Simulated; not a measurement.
Computed results, one entry a study.

CsSn2Br5 (I4/mcm): band gap by G0W0 on HSE06. Symmetry: I4/mcm, No. 140, tetragonal system. Conventional cell: a = 8.483 Å, b = 8.483 Å, c = 15.280 Å, α = 90.00°, β = 90.00°, γ = 90.00°. Cs has 10 Br at 3.69 to 3.82 Å nearest. Sn has 4 Br at 2.74 to 3.11 Å nearest. Nearest to Br lie 4 Sn at 3.11 Å and 2 Cs at 3.82 Å. Nearest to Br lie 3 Sn at 2.74 to 3.50 Å and 2 Cs at 3.69 Å. Farther neighbours and most contacts between anions are not listed. The calculation used G0W0 on HSE06, plane waves, PAW (and 1 further level or step), with cutoff 420 eV, 2×2×2 k-mesh, default PAW, empty bands 1065, screening cutoff 90 eV, screening contour deformation, QP bands (v4, c4) in one of its runs. The HSE06 gap over mesh and listed points is 3.103 eV, from k = (0.500, 0.500, -0.223) to k = (0.500, 0.500, -0.500) and the G0W0@HSE06 gap over all 4 irreducible mesh points is 3.985 eV, from k = (0.000, 0.000, -0.500) to k = (-0.500, -0.500, -0.500). The GW settings are 2×2×2 mesh, 1065 empty bands, screening to 90 eV and the known limits are finite bands, screening cutoff and k mesh; no spin-orbit coupling in G0W0. It took 2 runs, 7.5 min in all on 1 × NVIDIA H100 80GB HBM3 (shared by 6 runs) with 3 threads of AMD EPYC 7R13 (Zen 3), shared host (the runs of this entry). Over all 4 irreducible mesh points the G0W0 gap is 3.985 eV, from k = (0.000, 0.000, -0.500) to k = (-0.500, -0.500, -0.500). The HSE06 gap of this run on the mesh is 3.166 eV. The two states that bound the G0W0 gap lie that far apart at the start, so the correction of the gap is 3.985 − 3.166 = +0.819 eV. The valence state moves by 2.521 − 3.002 = −0.481 eV and the conduction state by 6.506 − 6.168 = +0.338 eV, on the run's own scale; how far single levels stand from their limit in bands is not shown. In doubt: masses and optical values from hybrid runs of this build are listed as unsure (in some of the runs), which bears on the screening that GW takes from such a start. The cell and positions come from the Crystallography Open Database and are kept as given unless a step says otherwise. Limits: no spin-orbit coupling. The differences hold parts that these runs do not separate: finite bands, cutoffs and mesh, points of the zone that were not corrected, the start of G0W0, spin-orbit coupling missing from it, static nuclei, no electron-hole attraction, and what each experiment reads as the gap. How much each gives is not known from the steps shown.

[Runs of the session that timed out or met a known fault of the program may be left out.]

[Cells called generated may have been cut or substituted from an entry of the Crystallography Open Database or the Materials Project.]

[Hosts, paths, dates, database ids (printed as entryN), source tags and the programs' standing remarks are cut or masked in the printed files.]
